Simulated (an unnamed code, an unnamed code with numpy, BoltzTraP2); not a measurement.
## Te2Mo: Seebeck coefficient, 300 K against p-type doping, fitted and tested on a withheld row

System: Te2Mo, 4 Te and 2 Mo in the cell, space group P6_3/mmc. Cell as run: a = 3.518, b = 3.518, c = 13.974 Å, angles 90.0, 90.0, 120.0°, 6 atoms. From the study “Te2Mo: band edges, effective masses and transport”.

Method: DFT LDA, scalar-relativistic, plane waves, PAW (unnamed code). Settings shared by all rows: cutoff 420 eV, Gaussian occupations. At 300 K and 1e18 cm⁻³ the holes give a Lorenz number of 2.61e-8 V²/K², against 1.86e-8 for one parabolic band: non-parabolic or further bands raise it, and so does an edge that the interpolation resolves poorly, so the value is rough. The order of the valleys is fragile: by their volume potentials in LDA the K valley drops below the Γ–K at 0.59 valley at a volume change of about +3.8 %. Semilocal functionals usually give gaps that are too small, and light masses that are too light along with them. Spin–orbit coupling is left out, which can shift and split bands of the heavier elements.

Boltzmann transport in rigid bands with a constant relaxation time, without phonon drag. Mean of the diagonal.

Results; the value marked ? is withheld:

```csv
p-type doping (cm⁻³),"Seebeck coefficient, 300 K (μV/K)"
1.000e17,759.5
1.000e18,?
3.000e18,467.3
1.000e19,365.9
3.000e19,278.0
1.000e20,200.0
3.000e20,164.1
1.000e21,106.3
```

**Question.** What Seebeck coefficient, 300 K should the row at p-type doping = 1.000e18 cm⁻³ hold? Fit a suitable law to the other rows.

**Law.** For a non-degenerate semiconductor the Seebeck coefficient moves by (k/e) ln 10 = 198 μV/K for each decade of carriers, a straight line in log10 n. Only rows with |S| over 200 μV/K (a picked bound, near the onset of degeneracy) and past any maximum of |S| are used. In symbols, S = c0 + c1 log10 n, with Seebeck coefficient, 300 K in μV/K.

**Fit.** Least squares on 4 rows: the means are 18.4885 for log10 n and 467.675 for the value; the sums about the means are Sxx = 3.45453 and Sxy = -673.929. So c1 = Sxy/Sxx = -195.086 and c0 = 467.675 − c1 × 18.4885 = 4074.52.

```
p-type doping (cm⁻³)  log10 n  computed     fit  computed − fit
            1.000e17       17     759.5  758.06            1.44
            3.000e18   18.477     467.3  469.92           -2.62
            1.000e19       19     365.9  367.89           -1.99
            3.000e19   19.477     278.0  274.83            3.17
```

The slope is -195 μV/K a decade, 98 % of the non-degenerate 198.

**Prediction.** At p-type doping = 1.000e18 cm⁻³, log10 n = 18, so the law predicts 562.97 μV/K. The computed value is 561.4 μV/K, 1.57 below the prediction (0.3 % of it). The row lies between fitted rows, so this is an interpolation. The miss is smaller than the rms residual of the fit, 2.39.

Wall times in the study that this comes from, which may hold more runs than are used here (unnamed code, LDA, Te2Mo, 6 atoms, cutoff 420 eV), all on 4 threads of Arm Neoverse V2, shared host:

| run | k-mesh | dense mesh | runs | wall time |
| --- | --- | --- | --- | --- |
| SCF | 6×6×2 | – | 1 | 2 s |
| relaxation of atoms | 9×9×2 | – | 1 | 12 s |
| SCF, dense-mesh levels and bands, from a saved state | 9×9×2 | 18×18×4 | 1 | 14 s |
| SCF and states at listed k-points, from a saved state | 9×9×2 | – | 3 | 3.8 to 20 s each |

[Launcher and loader lines and one remark on files are left out of these logs.]

[Logs are printed without paths, hosts, clocks, repeated set-up lines and the standing remarks that a program may print on its own settings, such as how far it seeks lower states.]

[Hosts, paths, dates, database ids (printed as entryN), source tags and the programs' standing remarks are cut or masked in the printed files.]
